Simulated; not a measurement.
**N_O (−1) in a 72-atom cell of SiO2 (P3_121)**

Aim: the structure, spin and electronic states of N_O in SiO2 (P3_121) with charge −1. The model is a cell of 72 host atoms with 1 O taken out and 1 N put in.

Calculated with an electronic-structure code; plane-wave PAW DFT, r2SCAN; relaxation and single points of a defect supercell at fixed charge in a uniform background.

### 1. The starting structure

The cell holds 72 atoms: 24 Si, 47 O and 1 N. Its edges and angles: a = 9.842 Å, b = 9.842 Å, c = 10.833 Å, α = 90.0°, β = 90.0°, γ = 120.0°. It derives from SiO2 (space group P3_121). Nearest the centre at fractional (0.293, 0.428, 0.559): N14 at 0.00 Å, Si10 at 1.61 Å, Si30 at 1.62 Å, O16 at 2.62 Å, O34 at 2.62 Å, O9 at 2.62 Å, O35 at 2.64 Å, O4 at 2.65 Å. The cell carries charge −1.

Screening for the image-charge correction: ε∞ = (2.49, 2.49, 2.52), ε0 = (4.64, 4.64, 4.86), computed on the host (DFPT, PBEsol, on the r2SCAN cell), and a cell off the functional's own equilibrium shifts the ionic part.

The cell's shortest repeat is 9.8 Å.

### 2. Relaxing the atoms, r2SCAN

Each atom starts 0.05 Å or so off its site in a random direction. Forces are taken at one point at (¼, ¼, ¼). The cell holds 1 electron more than the neutral one, with a uniform background that keeps it neutral on the whole.

Contents of qm1.relax/input.yaml:

```yaml
crystal:
  lattice:
    - [9.84220413, 0.0, 0.0]
    - [-4.92110207, 8.52359881, 0.0]
    - [0.0, 0.0, 10.83306953]
  atoms:
    - { symbol: Si, position: [0.26551436, 0.26551436, 0.0] }
    - { symbol: Si, position: [0.0, 0.23448564, 0.33333333] }
    - { symbol: Si, position: [0.23448564, 0.0, 0.16666667] }
    - { symbol: O, position: [0.13451903, 0.2066065, 0.39229212] }
    - { symbol: O, position: [0.2933935, 0.42791253, 0.05895878] }
    - { symbol: O, position: [0.07208747, 0.36548097, 0.22562545] }
    - { symbol: O, position: [0.2066065, 0.13451903, 0.10770788] }
    - { symbol: O, position: [0.36548097, 0.07208747, 0.27437455] }
    - { symbol: O, position: [0.42791253, 0.2933935, 0.44104122] }
    - { symbol: Si, position: [0.26551436, 0.26551436, 0.5] }
    - { symbol: Si, position: [0.0, 0.23448564, 0.83333333] }
    - { symbol: Si, position: [0.23448564, 0.0, 0.66666667] }
    - { symbol: O, position: [0.13451903, 0.2066065, 0.89229212] }
    - { symbol: "N", position: [0.2933935, 0.42791253, 0.55895878] }
    - { symbol: O, position: [0.07208747, 0.36548097, 0.72562545] }
    - { symbol: O, position: [0.2066065, 0.13451903, 0.60770788] }
    - { symbol: O, position: [0.36548097, 0.07208747, 0.77437455] }
    - { symbol: O, position: [0.42791253, 0.2933935, 0.94104122] }
    - { symbol: Si, position: [0.26551436, 0.76551436, 0.0] }
    - { symbol: Si, position: [0.0, 0.73448564, 0.33333333] }
    - { symbol: Si, position: [0.23448564, 0.5, 0.16666667] }
    - { symbol: O, position: [0.13451903, 0.7066065, 0.39229212] }
    - { symbol: O, position: [0.2933935, 0.92791253, 0.05895878] }
    - { symbol: O, position: [0.07208747, 0.86548097, 0.22562545] }
    - { symbol: O, position: [0.2066065, 0.63451903, 0.10770788] }
    - { symbol: O, position: [0.36548097, 0.57208747, 0.27437455] }
    - { symbol: O, position: [0.42791253, 0.7933935, 0.44104122] }
    - { symbol: Si, position: [0.26551436, 0.76551436, 0.5] }
    - { symbol: Si, position: [0.0, 0.73448564, 0.83333333] }
    - { symbol: Si, position: [0.23448564, 0.5, 0.66666667] }
    - { symbol: O, position: [0.13451903, 0.7066065, 0.89229212] }
    - { symbol: O, position: [0.2933935, 0.92791253, 0.55895878] }
    - { symbol: O, position: [0.07208747, 0.86548097, 0.72562545] }
    - { symbol: O, position: [0.2066065, 0.63451903, 0.60770788] }
    - { symbol: O, position: [0.36548097, 0.57208747, 0.77437455] }
    - { symbol: O, position: [0.42791253, 0.7933935, 0.94104122] }
    - { symbol: Si, position: [0.76551436, 0.26551436, 0.0] }
    - { symbol: Si, position: [0.5, 0.23448564, 0.33333333] }
    - { symbol: Si, position: [0.73448564, 0.0, 0.16666667] }
    - { symbol: O, position: [0.63451903, 0.2066065, 0.39229212] }
    - { symbol: O, position: [0.7933935, 0.42791253, 0.05895878] }
    - { symbol: O, position: [0.57208747, 0.36548097, 0.22562545] }
    - { symbol: O, position: [0.7066065, 0.13451903, 0.10770788] }
    - { symbol: O, position: [0.86548097, 0.07208747, 0.27437455] }
    - { symbol: O, position: [0.92791253, 0.2933935, 0.44104122] }
    - { symbol: Si, position: [0.76551436, 0.26551436, 0.5] }
    - { symbol: Si, position: [0.5, 0.23448564, 0.83333333] }
    - { symbol: Si, position: [0.73448564, 0.0, 0.66666667] }
    - { symbol: O, position: [0.63451903, 0.2066065, 0.89229212] }
    - { symbol: O, position: [0.7933935, 0.42791253, 0.55895878] }
    - { symbol: O, position: [0.57208747, 0.36548097, 0.72562545] }
    - { symbol: O, position: [0.7066065, 0.13451903, 0.60770788] }
    - { symbol: O, position: [0.86548097, 0.07208747, 0.77437455] }
    - { symbol: O, position: [0.92791253, 0.2933935, 0.94104122] }
    - { symbol: Si, position: [0.76551436, 0.76551436, 0.0] }
    - { symbol: Si, position: [0.5, 0.73448564, 0.33333333] }
    - { symbol: Si, position: [0.73448564, 0.5, 0.16666667] }
    - { symbol: O, position: [0.63451903, 0.7066065, 0.39229212] }
    - { symbol: O, position: [0.7933935, 0.92791253, 0.05895878] }
    - { symbol: O, position: [0.57208747, 0.86548097, 0.22562545] }
    - { symbol: O, position: [0.7066065, 0.63451903, 0.10770788] }
    - { symbol: O, position: [0.86548097, 0.57208747, 0.27437455] }
    - { symbol: O, position: [0.92791253, 0.7933935, 0.44104122] }
    - { symbol: Si, position: [0.76551436, 0.76551436, 0.5] }
    - { symbol: Si, position: [0.5, 0.73448564, 0.83333333] }
    - { symbol: Si, position: [0.73448564, 0.5, 0.66666667] }
    - { symbol: O, position: [0.63451903, 0.7066065, 0.89229212] }
    - { symbol: O, position: [0.7933935, 0.92791253, 0.55895878] }
    - { symbol: O, position: [0.57208747, 0.86548097, 0.72562545] }
    - { symbol: O, position: [0.7066065, 0.63451903, 0.60770788] }
    - { symbol: O, position: [0.86548097, 0.57208747, 0.77437455] }
    - { symbol: O, position: [0.92791253, 0.7933935, 0.94104122] }
  host:
    repeats: [2, 2, 2]
    atoms:
      - { symbol: Si, position: [0.53102872, 0.53102872, 0.0] }
      - { symbol: Si, position: [0.0, 0.46897128, 0.66666667] }
      # ... 7 more atoms of the perfect host
total_charge: -1
basis:
  ecutwfc: 500
  xc_grid: 2
hamiltonian:
  xc: r2scan
  pseudopotentials: { kind: paw, paw: { folder: soft_1 } }
kpoints:
  mp_grid: { grid: [1, 1, 1], shift: [0.25, 0.25, 0.25] }
scf:
  occupations: { method: fixed }
  max_iter: 60
output:
  forces: true
  charged_corrections:
    epsilon: [2.49, 2.49, 2.52]
    static_epsilon: [4.64, 4.64, 4.86]
    defect_position: [0.293394, 0.427913, 0.558959]
relax:
  f_tol: 0.02
  max_steps: 80
  random_displacement: { amplitude: 0.05, seed: 1944 }
checkpoint:
  write: "../qm1.relax.run"
  compress: false
  write_wavefunctions: true
  write_every: 100000
```

On the command line:

```bash
dft run input.yaml --threads 8 --pin off --max-ram 22609MiB --backend cpu --events-out ev --progress --plain --runs-dir out
```

Numbers of over 12 decimals in the logs are rounded to 6 here.

What it wrote:

```text
[... repeated set-up lines and file paths are left out, and long positions are rounded to six places ...]
Engine: dft, aarch64-unknown-linux-gnu
Pseudopotentials: kind: paw
Pseudopotential: Si, paw, valence charge 4, recommended cutoff 500 eV (meta_gga), soft_1/Si.paw
Pseudopotential: O, paw, valence charge 6, recommended cutoff 500 eV (meta_gga), soft_1/O.paw
Pseudopotential: N, paw, valence charge 5, recommended cutoff 500 eV (meta_gga), soft_1/N.paw
Functional definition: r2SCAN
  parameter k0 = 0.174
  parameter k1 = 0.065
  parameter a1 = 4.9479
  exchange = r2scan_x(k0 = k0, k1 = k1, a1 = a1)
  correlation = r2scan_c
Crystal: 72 atoms, lattice volume = 908.797 Å³
Basis set: ecut = 500 eV, 23025 PW (Γ), exchange–correlation on 144×144×160 points (8 copies of the dense FFT grid, shifted against one another)
Bands: 264, of which v1, the nominal top of the filled ones, is band 192 counted from 1 (191 counted from 0)
Symmetry: 1 space group operations
k-points: 1
Non-local potential: Si, projectors of the file, l = 0: 2, l = 1: 2, l = 2: 1
Non-local potential: O, projectors of the file, l = 0: 2, l = 1: 2, l = 2: 1
Non-local potential: N, projectors of the file, l = 0: 2, l = 1: 2, l = 2: 1
PAW form: soft (Blöchl's): semilocal exchange-correlation on the pseudo side does not see the compensation charge
PAW frozen core: Si, regenerated for the run's functional (the file was generated under x = pbe(κ = 0.804, μ = 0.219515), c = pbe(β = 0.066725))
PAW frozen core: O, regenerated for the run's functional (the file was generated under x = pbe(κ = 0.804, μ = 0.219515), c = pbe(β = 0.066725))
PAW frozen core: N, regenerated for the run's functional (the file was generated under x = pbe(κ = 0.804, μ = 0.219515), c = pbe(β = 0.066725))
PAW one-centre angular grid: Si, 302 points (default); XC on 160 Gauss nodes
PAW one-centre angular grid: O, 302 points (default); XC on 160 Gauss nodes
PAW one-centre angular grid: N, 302 points (default); XC on 160 Gauss nodes
Initial density: superposition of atomic densities (chi_scale 0.1, normalization cell, long waves kept (reshape's long-wave potential 0.18 eV rms))
Initial wavefunctions: pseudopotential atomic-orbital guess
Functional: x = r2scan, c = r2scan; τ floored in thin density (d = 2e-4 eV/Å³)
SCF iter   1: F=—  HF=-42558.688487 eV  |F-HF|=—  |Δ(HF+E_count)|=         —  Δρ=1.29e-1  dr2=1.45e2  dr2_τ=1.69e1  ethr=3.10e-3  ⟨swp⟩=5.0  Hψ=859  notcnv=0  defer=70
preconditioner: auto → Resta (q_TF=auto, 2.363 Å⁻¹)  ε∞=2.6  [insulator: Δε(μ)=8.310 eV  Ē_g=19.226 eV  n_scr=212 (ndim 8)  ℏωp=24.1 eV  f_vac=0.004  ε∞_Penn≈2.6]
SCF iter   2: F=—  HF=-42525.116876 eV  |F-HF|=—  |Δ(HF+E_count)|=    3.36e1  Δρ=4.42e-2  dr2=9.89e0  dr2_τ=2.97e0  ethr=3.10e-3  ⟨swp⟩=3.0  Hψ=616  notcnv=0  defer=69
SCF iter   3: F=—  HF=-42527.712110 eV  |F-HF|=—  |Δ(HF+E_count)|=    2.60e0  Δρ=2.16e-2  dr2=2.54e0  dr2_τ=1.66e-1  ethr=2.58e-3  ⟨swp⟩=3.0  Hψ=280  notcnv=0  defer=69
SCF iter   4: F=—  HF=-42528.109010 eV  |F-HF|=—  |Δ(HF+E_count)|=   3.97e-1  Δρ=2.84e-3  dr2=4.80e-2  dr2_τ=8.27e-3  ethr=6.63e-4  ⟨swp⟩=3.0  Hψ=423  notcnv=0  defer=70
SCF iter   5: F=—  HF=-42528.117484 eV  |F-HF|=—  |Δ(HF+E_count)|=   8.47e-3  Δρ=1.18e-3  dr2=1.05e-2  dr2_τ=1.53e-3  ethr=1.25e-5  ⟨swp⟩=3.0  Hψ=426  notcnv=0  defer=70
SCF iter   6: F=—  HF=-42528.118744 eV  |F-HF|=—  |Δ(HF+E_count)|=   1.26e-3  Δρ=2.42e-4  dr2=5.01e-4  dr2_τ=4.70e-5  ethr=2.73e-6  ⟨swp⟩=3.0  Hψ=348  notcnv=0  defer=70
SCF iter   7: F=—  HF=-42528.119639 eV  |F-HF|=—  |Δ(HF+E_count)|=   8.96e-4  Δρ=9.21e-5  dr2=5.83e-5  dr2_τ=6.87e-6  ethr=1.30e-7  ⟨swp⟩=3.0  Hψ=386  notcnv=0  defer=70
SCF iter   8: F=-42528.119643 eV  HF=-42528.119645 eV  |F-HF|=1.99e-6  |Δ(HF+E_count)|=   5.80e-6  Δρ=3.06e-5  dr2=7.75e-6  dr2_τ=7.08e-7  ethr=2.60e-9  ⟨swp⟩=5.0  Hψ=973  notcnv=0
SCF 1 converged in 8 iterations: F = -42528.119643 eV  dr2 = 7.75e-6
  greatest PAW one-centre occupation: 0.873 electrons in one spin orbital (limit 2), on the O atom at site 58 (counted from 0), in its partial waves of l = 0
relax step   1: F+E_penalty+E_count = -42528.11964314 eV  Δ(F+E_penalty+E_count) = +0.000e0 eV  max|allowed force component| = 4.220e0 eV/Å  Δτ_max = 0.0000 Å  (8 SCF iters, dr2 threshold 1.00e-5 eV, accepted)
[... the SCF cycles and remarks between the steps are left out from here to the last step ...]
relax step   2: F+E_penalty+E_count = -42529.98256331 eV  Δ(F+E_penalty+E_count) = -1.863e0 eV  max|allowed force component| = 2.653e0 eV/Å  Δτ_max = 0.0461 Å  (6 SCF iters, dr2 threshold 1.00e-4 eV, accepted)
relax step   3: F+E_penalty+E_count = -42531.43782294 eV  Δ(F+E_penalty+E_count) = -1.455e0 eV  max|allowed force component| = 5.336e-1 eV/Å  Δτ_max = 0.2000 Å  (6 SCF iters, dr2 threshold 1.00e-4 eV, accepted)
relax step   4: F+E_penalty+E_count = -42531.46180829 eV  Δ(F+E_penalty+E_count) = -2.399e-2 eV  max|allowed force component| = 5.974e-2 eV/Å  Δτ_max = 0.0343 Å  (6 SCF iters, dr2 threshold 1.78e-5 eV, accepted)
relax step   5: F+E_penalty+E_count = -42531.46410541 eV  Δ(F+E_penalty+E_count) = -2.297e-3 eV  max|allowed force component| = 7.350e-2 eV/Å  Δτ_max = 0.0344 Å  (8 SCF iters, accepted)
SCF iter   1: F=—  HF=-42531.463951 eV  |F-HF|=—  |Δ(HF+E_count)|=         —  Δρ=4.98e-4  dr2=1.94e-3  dr2_τ=1.77e-2  ethr=4.38e-6  ⟨swp⟩=5.0  Hψ=527  notcnv=0  defer=70
SCF iter   2: F=—  HF=-42531.464586 eV  |F-HF|=—  |Δ(HF+E_count)|=   6.34e-4  Δρ=3.02e-4  dr2=7.01e-4  dr2_τ=2.32e-5  ethr=5.04e-7  ⟨swp⟩=2.0  Hψ=426  notcnv=0  defer=70
SCF iter   3: F=—  HF=-42531.464446 eV  |F-HF|=—  |Δ(HF+E_count)|=   1.40e-4  Δρ=1.14e-4  dr2=7.46e-5  dr2_τ=1.43e-5  ethr=1.83e-7  ⟨swp⟩=2.0  Hψ=366  notcnv=0  defer=70
SCF iter   4: F=—  HF=-42531.465184 eV  |F-HF|=—  |Δ(HF+E_count)|=   7.38e-4  Δρ=4.17e-5  dr2=8.31e-6  dr2_τ=8.82e-7  ethr=1.94e-8  ⟨swp⟩=2.0  Hψ=366  notcnv=0  defer=68
SCF iter   5: F=—  HF=-42531.465187 eV  |F-HF|=—  |Δ(HF+E_count)|=   2.80e-6  Δρ=1.43e-5  dr2=1.61e-6  dr2_τ=2.70e-7  ethr=2.16e-9  ⟨swp⟩=3.0  Hψ=374  notcnv=0  defer=68
SCF iter   6: F=—  HF=-42531.465187 eV  |F-HF|=—  |Δ(HF+E_count)|=   2.68e-7  Δρ=4.59e-6  dr2=1.40e-7  dr2_τ=1.18e-8  ethr=4.19e-10  ⟨swp⟩=2.0  Hψ=366  notcnv=0  defer=68
SCF iter   7: F=-42531.465187 eV  HF=-42531.465187 eV  |F-HF|=8.15e-9  |Δ(HF+E_count)|=   1.81e-8  Δρ=1.45e-6  dr2=1.61e-8  dr2_τ=1.94e-9  ethr=2.60e-11  ⟨swp⟩=5.0  Hψ=803  notcnv=0
SCF 6 converged in 7 iterations: F = -42531.465187 eV  dr2 = 1.61e-8
relax step   6: F+E_penalty+E_count = -42531.46518665 eV  Δ(F+E_penalty+E_count) = -1.081e-3 eV  max|allowed force component| = 8.173e-3 eV/Å  Δτ_max = 0.0081 Å  (7 SCF iters, accepted)
NSCF: frozen V_eff on 1 k-points
the band table was solved once a step of the walk had ended and its energy, with any forces and stress, was formed, with the checks that follow a solve (1475 applications of the Hamiltonian). They found nothing against the state; [...]
iter 1 solved again at ethr=4.28e-12 eV; its pass at ethr=3.10e-3 eV (dr2=1.64e-8 eV) is discarded
SCF iter   1: F=—  HF=-42531.465187 eV  |F-HF|=—  |Δ(HF+E_count)|=         —  Δρ=1.45e-6  dr2=1.61e-8  dr2_τ=1.94e-9  ethr=4.28e-12  ⟨swp⟩=2.0  Hψ=922  notcnv=0
SCF iter   2: F=-42531.465187 eV  HF=-42531.465187 eV  |F-HF|=6.98e-10  |Δ(HF+E_count)|=   2.26e-9  Δρ=3.97e-7  dr2=1.61e-9  dr2_τ=3.51e-10  ethr=4.18e-12  ⟨swp⟩=4.0  Hψ=757  notcnv=0
SCF 7 converged in 2 iterations: F = -42531.465187 eV  dr2 = 1.61e-9
NSCF: frozen V_eff on 1 k-points
the band table was solved once a step of the walk had ended and its energy, with any forces and stress, was formed, with the checks that follow a solve (941 applications of the Hamiltonian). They found nothing against the state; [...]
SCF converged after 2 iterations
Free energy (F): -42531.465187 eV
Harris-Foulkes:  -42531.465187 eV  (|F-HF|=6.98e-10)
Internal energy: -42531.465187 eV  (E = F + TS)
E sigma→0 (E₀):  -42531.465187 eV
Fermi energy:    4.456159 eV
--- Per-component energies (eV) ---
  E_band       = -1914.845170
  E_kinetic    = 9374.013010
  E_local      = -23262.591267  (includes V_loc(G=0)·N_el)
  E_nonlocal   = 2976.835469
  E_hartree    = 8537.047107
  E_xc         = -4719.169457
  E_vxc        = -6217.553304  (∫ρ·V_xc dr)
  E_paw        = -20370.494363  (= ΣΔE_a)
  E_vpaw       = -2247.639122  (= ΣTr[D̂ρ^β])
  E_aug_tail   = 0.013407  (compensation charges beyond the density's cutoff)
  E_vtau       = 387.982427  (kinetic-family band-sum trace: ∫τ·v_τ [+ j·A + Jᵃ·Aᵃ] dr)
  E_ewald      = -15063.753899
  E_core_change = -3.365192  (= ΣΔE_core)
  E_smearing   = -0.000000  (= −TS)
  E_closure    = 0.000000  (closes the sum)
  E_deformation_potential = -11.862407  (in the stress; not in F)
  Σ components = -42531.465187   (vs F -42531.465187, Δ=0.00e0)
--- Forces (eV/Å), atoms counted from 1 ---
  atom   1  Si    -0.00065532     0.00092406    -0.00104392
  atom   2  Si     0.00102546     0.00011799     0.00130647
  [... 1 atom left out ...]
  atom   4  O     -0.00225237     0.00168495    -0.00133350
  [... 4 atoms left out ...]
  atom   9  O      0.00028406     0.00053633    -0.00062428
  atom  10  Si     0.00198942    -0.00810206     0.00286141
  [... 3 atoms left out ...]
  atom  14  N     -0.00616404     0.00212472     0.00795882
  atom  15  O     -0.00053561     0.00060074     0.00046733
  atom  16  O      0.00187966     0.00021311     0.00095090
  [... 9 atoms left out ...]
  atom  26  O     -0.00150389    -0.00160045    -0.00533343
  [... 3 atoms left out ...]
  atom  30  Si     0.00391010    -0.00595443    -0.00458915
  [... 3 atoms left out ...]
  atom  34  O      0.00019093    -0.00032882     0.00106155
  atom  35  O      0.00012145     0.00195650     0.00041884
  [... 37 atoms left out ...]
  max |Σ_I F_I| component: 2.20e-3 eV/Å
--- Charged-cell corrections in eV (Makov–Payne, q = -1.000 e, ε = [4.640, 4.640, 4.860]) ---
  F (periodic)     = -42531.465187  (uncorrected; the corrections below are reported, never added to it)
  E_corr1          = +0.447975  (monopole, q²α_M/2ε̄L, of the cell on which ε is isotropic)
  F Makov-Payne    = -42531.017212  (F + E_corr1; no measured alignment; for a localised charge, not one spread in a band: unchecked)
  no potential alignment in this run, which stands beside a crystal: run the host's input off dft write-host-input, and read the two finished runs by dft place-levels (neither reads a slab, a wire or a sheet, whose cell leaves a vacuum)
--- Band table (eV) ---
  k-point 0: bands = ["-18.2730", "-18.1382", "-18.0937", "-18.0500", [... 256 left out ...] "14.9092", "14.9781", "15.0183", "15.0732"]
--- Relaxed structure (6 steps of the walk, 6 accepted, 0 SCFs on fresh bases) ---
  F+E_penalty+E_count = -42531.46518665 eV   max|allowed force component| = 8.173e-3 eV/Å
  atoms:
    - { symbol: Si, position: [0.263877, 0.264481, -0.001681] }
    - { symbol: Si, position: [0.005708, 0.231739, 0.334629] }
    [... 1 atom left out ...]
    - { symbol: O, position: [0.138494, 0.199071, 0.387897] }
    [... 4 atoms left out ...]
    - { symbol: O, position: [0.428441, 0.284461, 0.443850] }
    - { symbol: Si, position: [0.269971, 0.277400, 0.500763] }
    [... 3 atoms left out ...]
    - { symbol: N, position: [0.300782, 0.446496, 0.546942] }
    - { symbol: O, position: [0.070071, 0.372593, 0.727034] }
    - { symbol: O, position: [0.205045, 0.138266, 0.607361] }
    [... 9 atoms left out ...]
    - { symbol: O, position: [0.367859, 0.574744, 0.270549] }
    [... 3 atoms left out ...]
    - { symbol: Si, position: [0.236259, 0.503445, 0.661429] }
    [... 3 atoms left out ...]
    - { symbol: O, position: [0.206026, 0.647770, 0.619442] }
    - { symbol: O, position: [0.357056, 0.573115, 0.780901] }
    [... 37 atoms left out ...]
```

Elapsed: 2.3 min, on 8 threads of Arm Neoverse V2, shared host; peak memory 2.1 GiB.

The steps of the relaxation:

```
step  energy less that of the first step (eV)  largest force component (eV/Å)
   1                                   0.0000                          4.2202
   2                                  -1.8629                          2.6532
   3                                  -3.3182                          0.5336
   4                                  -3.3422                          0.0597
   5                                  -3.3445                          0.0735
   6                                  -3.3455                          0.0082
```

The atoms that moved most (Å, from the sites as typed, ahead of the random displacement, the mean shift of all atoms taken out):

| atom | dx | dy | dz | length |
| --- | --- | --- | --- | --- |
| N14 | -0.019 | 0.160 | -0.129 | 0.206 |
| O34 | -0.072 | 0.115 | 0.129 | 0.187 |
| O35 | -0.089 | 0.011 | 0.072 | 0.115 |
| O4 | 0.075 | -0.062 | -0.046 | 0.108 |
| Si10 | -0.015 | 0.103 | 0.010 | 0.105 |
| O9 | 0.048 | -0.074 | 0.032 | 0.094 |
| O15 | -0.056 | 0.062 | 0.017 | 0.085 |
| O32 | -0.037 | 0.049 | -0.052 | 0.080 |

The largest force component ends at 0.0082 eV/Å, within the tolerance of 0.02 eV/Å. The energy fell by 3.35 eV, counted from the randomly displaced start.

Neighbours of N14 at the end:

| atom | distance (Å) |
| --- | --- |
| Si10 | 1.615 |
| Si30 | 1.616 |
| O34 | 2.694 |
| O9 | 2.715 |
| O4 | 2.750 |
| O35 | 2.756 |
| O16 | 2.768 |
| O15 | 2.800 |

(Continued in part 2 of 2.)

[Logs are printed without paths, hosts, clocks, repeated set-up lines and the standing remarks that a program may print on its own settings, such as how far it seeks lower states.]

[Hosts, paths, dates, database ids (printed as entryN), source tags and the programs' standing remarks are cut or masked in the printed files.]

[A defect's name tells the site on which it was built; relaxed atoms can leave that site.]

[For some hosts the program warned that the k-mesh of the response run may be too coarse for force constants and the static dielectric constant; such warnings are not shown here.]
